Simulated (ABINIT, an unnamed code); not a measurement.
# CaZnC2O6 (R-3): one GW calculation in two programs, part 2 of 3

At matched settings, how closely do two programs agree for CaZnC2O6 (R-3)?

ABINIT 10.8.3 and the unnamed code; LDA and many-body steps on it, plane waves. Known limits of the many-body steps: not at the basis limit; d shell near the gap, gap tends to lie low; coarse k mesh.

So far. Step 3 (Screening, 2×2×2 mesh, 110 bands, screening to 114.3 eV): Local fields lower ε∞ by 10 %. On a Γ-centred mesh this coarse the value itself is usually too large, while a short band sum pulls it down. Step 4 (ABINIT, norm-conserving, Godby-Needs plasmon pole): The gap on the mesh goes from 3.80 eV to 6.76 eV, a correction of +2.96 eV.

### Step 6. ABINIT, norm-conserving, contour deformation

This step: G0W0 on LDA, plane waves, norm-conserving pseudopotentials.

run.abi reads:

```
acell 3*1.0 Angstrom
rprim 
  2.433014964130 1.404701844483 5.444039263300
  -2.433014964130 1.404701844483 5.444039263300
  0.000000000000 -2.809403688966 5.444039263300
ntypat 4
znucl 20 30 6 8
natom 10
typat 1 2 3 3 4 4 4 4 4 4
xred 
  0.000000000000 0.000000000000 0.000000000000
  0.500000000000 0.500000000000 0.500000000000
  0.242541000000 0.242541000000 0.242541000000
  0.757459000000 0.757459000000 0.757459000000
  0.494747000000 0.964090000000 0.273567000000
  0.964090000000 0.273567000000 0.494747000000
  0.273567000000 0.494747000000 0.964090000000
  0.505253000000 0.035910000000 0.726433000000
  0.035910000000 0.726433000000 0.505253000000
  0.726433000000 0.505253000000 0.035910000000
pp_dirpath "pseudos"
pseudos "Ca.upf, Zn.upf, C.upf, O.upf"
ecut 37
ngkpt 2 2 2
nshiftk 1
shiftk 0 0 0
kptopt 1
chksymbreak 0
istwfk *1
occopt 1
irdwfk 1
optdriver 4
nband 110
gwcalctyp 2
ecutsigx 37
symsigma 1
nkptgw 3
kptgw 
  0.5000000000 0.0000000000 0.0000000000
  0.5000000000 0.5000000000 0.5000000000
  0.0000000000 0.0000000000 0.0000000000
bdgw 
  36 39
  36 39
  35 39
ecuteps 4.2
irdscr 1
indata_prefix "in"
outdata_prefix "out"
tmpdata_prefix "tmp"
```

The run is started by

```bash
OMP_NUM_THREADS=1 mpirun -n 4 abinit run.abi > log
```

The log of the run:

```text
.Version 10.8.3 of ABINIT. v10.8.2 released Aug 2026.

 Symmetries : space group R-3 (#148); Bravais hR (rhombohedral)
[... echo of the input left out ...]
== DATASET  1 ==================================================================
-   mpi_nproc: 4, omp_nthreads: 1 (-1 if OMP is not activated)

--- !DatasetInfo
iteration_state: {dtset: 1, }
dimensions: {natom: 10, nkpt: 4, mband: 110, nsppol: 1, nspinor: 1, nspden: 1, mpw: 8140, }
cutoff_energies: {ecut:  37.0, pawecutdg:  -1.0, }
electrons: {nelect:   7.40000000E+01, charge:   0.00000000E+00, occopt:   1.00000000E+00, tsmear:   1.00000000E-02, }

 SIGMA: Calculation of the GW corrections

 Based on a program developped by R.W. Godby, V. Olevano, G. Onida, and L. Reining.
 Incorporated in ABINIT by V. Olevano, G.-M. Rignanese, and M. Torrent.
.Using double precision arithmetic ; gwpc =  8

[... cell and pseudopotentials left out ...]
--------------------------------------------------------------------------------

 ==== K-mesh for the wavefunctions ====
 Number of points in the irreducible wedge :     4
[... list of points left out ...]
 Together with  6 symmetry operations and time-reversal symmetry
 yields     8 points in the full Brillouin Zone.

 ==== Q-mesh for screening function ====
 Number of points in the irreducible wedge :     4
[... list of points left out ...]
 Together with  6 symmetry operations and time-reversal symmetry
 yields     8 points in the full Brillouin Zone.

 vcoul_init : cutoff-mode = AUXILIARY_FUNCTION
 q-points for optical limit:   1
     1)      0.000010    0.000020    0.000030
 setmesh: FFT mesh size selected  =    64x   64x   64
          total number of points  =       262144

 Number of electrons calculated from density =   74.0000; Expected =   74.0000
[...]
number of plane-waves for wavefunctions          8081
 number of bands                                   110
 number of q-points in IBZ                           4
 number of frequencies                              24
 number of real frequencies                         16
 number of imag frequencies                          8

 matrix elements of self-energy operator (all in [eV])

 Perturbative Calculation

--- !SelfEnergy_ee
iteration_state: {dtset: 1, }
kpoint     : [   0.500,    0.000,    0.000, ]
spin       : 1
KS_gap     :    5.021
QP_gap     :    8.219
Delta_QP_KS:    3.198
data: !SigmaeeData |
     Band     E0 <VxcDFT>   SigX SigC(E0)      Z dSigC/dE  Sig(E)    E-E0       E
       36   1.702 -19.684 -25.006   4.728   0.776  -0.289 -20.145  -0.461   1.241
       36   0.000   0.000   0.000   0.000   0.000   0.000   0.000   0.000   0.000
       37   2.236 -21.296 -26.816   4.841   0.782  -0.278 -21.827  -0.531   1.705
[...]
--- !SelfEnergy_ee
iteration_state: {dtset: 1, }
kpoint     : [   0.500,    0.500,    0.500, ]
spin       : 1
KS_gap     :    4.850
QP_gap     :    7.878
Delta_QP_KS:    3.028
data: !SigmaeeData |
     Band     E0 <VxcDFT>   SigX SigC(E0)      Z dSigC/dE  Sig(E)    E-E0       E
[...]
--- !SelfEnergy_ee
iteration_state: {dtset: 1, }
kpoint     : [   0.000,    0.000,    0.000, ]
spin       : 1
KS_gap     :    4.892
QP_gap     :    7.765
Delta_QP_KS:    2.873
data: !SigmaeeData |
     Band     E0 <VxcDFT>   SigX SigC(E0)      Z dSigC/dE  Sig(E)    E-E0       E
[...]
39   7.290 -16.269 -10.633  -2.483   0.806  -0.240 -13.727   2.543   9.832
       39   0.000   0.000   0.000  -0.000   0.000   0.000  -0.000  -0.000  -0.000

== END DATASET(S) ==============================================================
================================================================================

 -outvars: echo values of variables after computation  --------
           etotal      0.0000000000E+00
            nband         110
             nkpt           4
          spgroup         148
 [... the other variables as echoed above ...]

 Calculation completed.
```

Numbers from this step:

| Quantity | Value |
| --- | --- |
| G0W0 gap on the points computed | 6.715 eV |
| starting gap on the mesh | 3.804 eV |
| k of the valence top | 0.5, 0, 0 |
| k of the conduction bottom | 0.5, 0.5, 0.5 |
| Z at the valence top | 0.782 |
| Z at the conduction bottom | 0.83 |
| least direct G0W0 gap on the computed points | 7.764 eV |

Against G0W0 in ABINIT (2×2×2 mesh, 110 bands, screening to 114.3 eV, Godby-Needs plasmon pole), the gap moves by −0.050 eV.

### Step 7. The unnamed code, norm-conserving, Godby-Needs plasmon pole

This step: unnamed code; G0W0 on LDA, plane waves, norm-conserving pseudopotentials.

Now the one-shot GW correction: screening in the RPA, then the self-energy of the levels asked for.

input.yaml reads:

```yaml
crystal:
  lattice:
    - [2.4330149641, 1.4047018445, 5.4440392633]
    - [-2.4330149641, 1.4047018445, 5.4440392633]
    - [0.0, -2.809403689, 5.4440392633]
  atoms:
    - { symbol: Ca, position: [0.0, 0.0, 0.0] }
    - { symbol: Zn, position: [0.5, 0.5, 0.5] }
    - { symbol: C, position: [0.242541, 0.242541, 0.242541] }
    - { symbol: C, position: [0.757459, 0.757459, 0.757459] }
    - { symbol: O, position: [0.494747, 0.96409, 0.273567] }
    - { symbol: O, position: [0.96409, 0.273567, 0.494747] }
    - { symbol: O, position: [0.273567, 0.494747, 0.96409] }
    - { symbol: O, position: [0.505253, 0.03591, 0.726433] }
    - { symbol: O, position: [0.03591, 0.726433, 0.505253] }
    - { symbol: O, position: [0.726433, 0.505253, 0.03591] }
kpoints:
  mp_grid: { grid: [2, 2, 2] }
hamiltonian:
  xc: lda
  pseudopotentials: { kind: nc, accuracy: standard }
scf:
  occupations: { method: fixed }
gw:
  n_empty_bands: 73
  ecut_chi: 114.29
  qp_bands: [v2, c2]
  qp_kpoints: [[0.5, 0.0, 0.0], [0.5, 0.5, 0.5], [0.0, 0.0, 0.0]]
  screening: { model: godby_needs }
  pair_densities: pseudo
  plasmon_pole_fit_frequency: 30.2324
basis:
  ecutwfc: 1006.82
```

The run is started by

```bash
dft run input.yaml --threads 4 --pin off --max-ram 7372MiB --backend cpu --events-out ev --progress --plain --runs-dir out
```

The log of the run:

```text
Warning: basis.ecutwfc = 1006.82 eV is below the records' recommended 1142.878222 eV, and the density's cutoff is lower with it unless basis.ecutrho_ratio is high enough to keep the records' density cutoff: compare with a run at a higher cutoff
Engine: dft, aarch64-unknown-linux-gnu
Pseudopotentials: kind: nc
Pseudopotential: Ca, nc, valence charge 10, recommended cutoff 979.609905 eV (normal), Ca.nc.paw (PseudoDojo's, or run here from an input of PseudoDojo's; its table is named by hamiltonian.pseudopotentials.accuracy)
Pseudopotential: Zn, nc, valence charge 20, recommended cutoff 1142.878222 eV (normal), Zn.nc.paw (PseudoDojo's, or run here from an input of PseudoDojo's; its table is named by hamiltonian.pseudopotentials.accuracy)
Pseudopotential: C, nc, valence charge 4, recommended cutoff 1115.666836 eV (normal), C.nc.paw (PseudoDojo's, or run here from an input of PseudoDojo's; its table is named by hamiltonian.pseudopotentials.accuracy)
Pseudopotential: O, nc, valence charge 6, recommended cutoff 1142.878222 eV (normal), O.nc.paw (PseudoDojo's, or run here from an input of PseudoDojo's; its table is named by hamiltonian.pseudopotentials.accuracy)
Functional definition: SPW92
  exchange = slater_x
  correlation = pw_c
Crystal: 10 atoms, lattice volume = 111.635 Å³
Basis set: ecut = 1006.82 eV, 8081 PW (Γ)
Bands: 47, of which v1, the nominal top of the filled ones, is band 37 counted from 1 (36 counted from 0)
Symmetry: 6 space group operations
Space group: R-3 (ITA 148), of the structure as read, at distance tolerance 4.8e-5 Å
k-points: 4 of 8
Non-local potential: Ca, projectors of the file, l = 0: 2, l = 1: 2, l = 2: 2
Non-local potential: Zn, projectors of the file, l = 0: 2, l = 1: 2, l = 2: 2
Non-local potential: C, projectors of the file, l = 0: 2, l = 1: 2
Non-local potential: O, projectors of the file, l = 0: 2, l = 1: 2, l = 2: 1
Initial density: superposition of atomic densities (chi_scale 0.1, normalization cell, long waves kept (reshape's long-wave potential 0.01 eV rms))
Initial wavefunctions: pseudopotential atomic-orbital guess
Functional: x = slater, c = lda
SCF iter   1: F=—  HF=-9774.569769 eV  |F-HF|=—  |Δ(HF+E_count)|=         —  Δρ=1.46e-1  dr2=1.96e1  ethr=3.10e-3  ⟨swp⟩=9.2  Hψ=945  notcnv=0  defer=28
preconditioner: auto → Resta (q_TF=auto, 2.548 Å⁻¹)  ε∞=4.1  [insulator: Δε(μ)=3.776 eV  Ē_g=16.077 eV  n_scr=28 (ndim 8)  ℏωp=28.1 eV  f_vac=0.000  ε∞_Penn≈4.1]
SCF iter   2: F=—  HF=-9767.739953 eV  |F-HF|=—  |Δ(HF+E_count)|=    6.83e0  Δρ=5.17e-2  dr2=3.01e0  ethr=3.10e-3  ⟨swp⟩=5.2  Hψ=474  notcnv=0  defer=23
SCF iter   3: F=—  HF=-9766.550899 eV  |F-HF|=—  |Δ(HF+E_count)|=    1.19e0  Δρ=1.66e-2  dr2=2.68e-1  ethr=3.10e-3  ⟨swp⟩=4.2  Hψ=425  notcnv=0  defer=28
SCF iter   4: F=—  HF=-9766.443690 eV  |F-HF|=—  |Δ(HF+E_count)|=   1.07e-1  Δρ=2.53e-3  dr2=8.64e-3  ethr=3.62e-4  ⟨swp⟩=4.5  Hψ=356  notcnv=0  defer=32
SCF iter   5: F=—  HF=-9766.443844 eV  |F-HF|=—  |Δ(HF+E_count)|=   1.53e-4  Δρ=8.81e-4  dr2=7.27e-4  ethr=1.17e-5  ⟨swp⟩=4.0  Hψ=342  notcnv=0  defer=32
SCF iter   6: F=—  HF=-9766.443967 eV  |F-HF|=—  |Δ(HF+E_count)|=   1.24e-4  Δρ=5.18e-4  dr2=1.99e-4  ethr=9.82e-7  ⟨swp⟩=2.0  Hψ=311  notcnv=0  defer=32
SCF iter   7: F=—  HF=-9766.443927 eV  |F-HF|=—  |Δ(HF+E_count)|=   4.06e-5  Δρ=1.20e-4  dr2=1.06e-5  ethr=2.68e-7  ⟨swp⟩=2.0  Hψ=303  notcnv=0  defer=30
SCF iter   8: F=—  HF=-9766.443928 eV  |F-HF|=—  |Δ(HF+E_count)|=   1.25e-6  Δρ=2.62e-5  dr2=5.51e-7  ethr=1.43e-8  ⟨swp⟩=2.0  Hψ=294  notcnv=0  defer=29
SCF iter   9: F=-9766.443928 eV  HF=-9766.443928 eV  |F-HF|=1.71e-9  |Δ(HF+E_count)|=   2.40e-7  Δρ=4.99e-6  dr2=1.79e-8  ethr=1.35e-10  ⟨swp⟩=17.2  Hψ=1070  notcnv=0
SCF 1 converged in 9 iterations: F = -9766.443928 eV  dr2 = 1.79e-8
NSCF: frozen V_eff on 4 k-points
G₀W₀ screening: q 1/4
[... further progress lines ...]
NSCF: frozen V_eff on 1 k-points
NSCF: frozen V_eff on 1 k-points
[...]
SCF converged after 9 iterations
Free energy (F): -9766.443928 eV
Harris-Foulkes:  -9766.443928 eV  (|F-HF|=1.71e-9)
Internal energy: -9766.443928 eV  (E = F + TS)
E sigma→0 (E₀):  -9766.443928 eV
Fermi energy:    5.337057 eV
--- Per-component energies (eV) ---
  E_band       = -918.739169
  E_kinetic    = 4916.988691
  E_local      = -9688.119255  (includes V_loc(G=0)·N_el)
  E_nonlocal   = -1687.592269
  E_hartree    = 3649.805441
  E_xc         = -1589.761753
  E_vxc        = -1759.635806  (∫ρ·V_xc dr)
  E_ewald      = -5367.764783
  E_smearing   = -0.000000  (= −TS)
  E_closure    = -0.000000  (closes the sum)
  Σ components = -9766.443928   (vs F -9766.443928, Δ=0.00e0)
--- Band table (eV) ---
  k-point 0: bands = [... 33 lower, 4.1481, 4.3358, 4.3358, 4.5582, 9.4435, 10.3868, 10.4409, 12.0533, ... 6 higher]
  k-point 1: bands = [... 33 lower, 3.8264, 4.4543, 4.8032, 5.3371, 10.3527, 10.7054, 11.8091, 11.8669, ... 6 higher]
  k-point 2: bands = [... 33 lower, 3.7701, 4.4958, 4.9853, 5.1672, 10.3305, 10.8500, 11.7045, 11.9247, ... 6 higher]
  k-point 3: bands = [... 33 lower, 4.1853, 4.2496, 4.2897, 4.2897, 9.1335, 9.9933, 11.9785, 11.9785, ... 6 higher]
--- G₀W₀: ω_p = 30.2324 eV, 8 q-points, 73 empty bands' worth ---
  eigenvalues of the whole cell's RPA ε∞ on this k-mesh (on a slab, of 1 + 4πα/V) = 2.4816, 3.3551, 3.3551; static W/v taken at q = 0 is 0.319748
  GN-PPA: 221312/764977 pairs with Re ω̃² < 0 across q-mesh
  bands read: the sum over 110 bands ends inside a degenerate multiplet in 1 slot, whose members it reads at an even weight; the widest, k=0: bands 110 to 111 (counted from 1) at 1/2 each
    ik  band        ε_KS         Σx   Σc(E_QP)       V_xc       Z   E_QP_lin       E_QP  E_QP is
     0    36      4.3358   -25.7378     5.1082   -19.8151  0.7965     3.5173     3.5212  root
     0    37      4.5582   -25.5587     5.3247   -19.2458  0.7994     3.5641     3.5700  root
     0    38      9.4435    -9.7792    -3.4628   -15.2914  0.8369    11.5113    11.4929  root
     0    39     10.3868   -10.6385    -3.3179   -16.2709  0.8196    12.7258    12.7013  root
     1    36      4.8032   -25.8594     5.2913   -19.6799  0.7990     3.9101     3.9149  root
     1    37      5.3371   -27.6771     5.4387   -21.2889  0.8002     4.3822     4.3876  root
     1    38     10.3527    -9.7572    -3.5886   -15.7719  0.8253    12.8069    12.7787  root
     1    39     10.7054   -10.7982    -3.5229   -16.6987  0.8214    13.1112    13.0829  root
     3    36      4.2897   -29.0656     5.1603   -22.8159  0.8031     3.1935     3.2004  root
     3    37      4.2897   -29.0656     5.1603   -22.8159  0.8031     3.1935     3.2004  root
     3    38      9.1335    -9.4255    -3.4223   -14.9522  0.8365    11.2563    11.2379  root
     3    39      9.9933    -7.9287    -3.7863   -13.9378  0.8362    12.2401    12.2160  root
```

The job ended after 18 s (4 threads; peak memory 0.76 GiB).

In the SCF lines HF is the Harris–Foulkes energy and dr2 the Hartree energy of the density residual, in eV; the loop may stop once dr2 is under the threshold and the program's other checks hold. Hψ counts applications of the Hamiltonian.

Numbers from this step:

* G0W0 gap on the points computed: 6.850 eV
* starting gap on the mesh: 3.796 eV
* Z at the valence top: 0.8002
* Z at the conduction bottom: 0.8365
* k of the valence top: 0, 0, -0.5
* k of the conduction bottom: -0.5, -0.5, -0.5
* gap by the linearised equation: 6.874 eV

Against G0W0 in ABINIT (2×2×2 mesh, 110 bands, screening to 114.3 eV, Godby-Needs plasmon pole), the gap moves by +0.085 eV.

[end of part 2 of 3]

[Paths, hosts, dates, memory and timing lines, banners, echoed tables and standing remarks are left out of the program output.]

[Logs are printed without paths, hosts, clocks, repeated set-up lines and the standing remarks that a program may print on its own settings, such as how far it seeks lower states.]

[Runs of the session that timed out or met a known fault of the program may be left out.]

[Hosts, paths, dates, database ids (printed as entryN), source tags and the programs' standing remarks are cut or masked in the printed files.]

[G0W0 gaps are taken among the corrected bands and points alone; a level outside them can change the order at an edge.]

[Where the unnamed code stands beside ABINIT at settings called matched, ABINIT's density can come from a denser mesh and the files from another edition; pairs whose starting gaps differed by over 0.03 eV were left out, so agreement reads better than it is.]
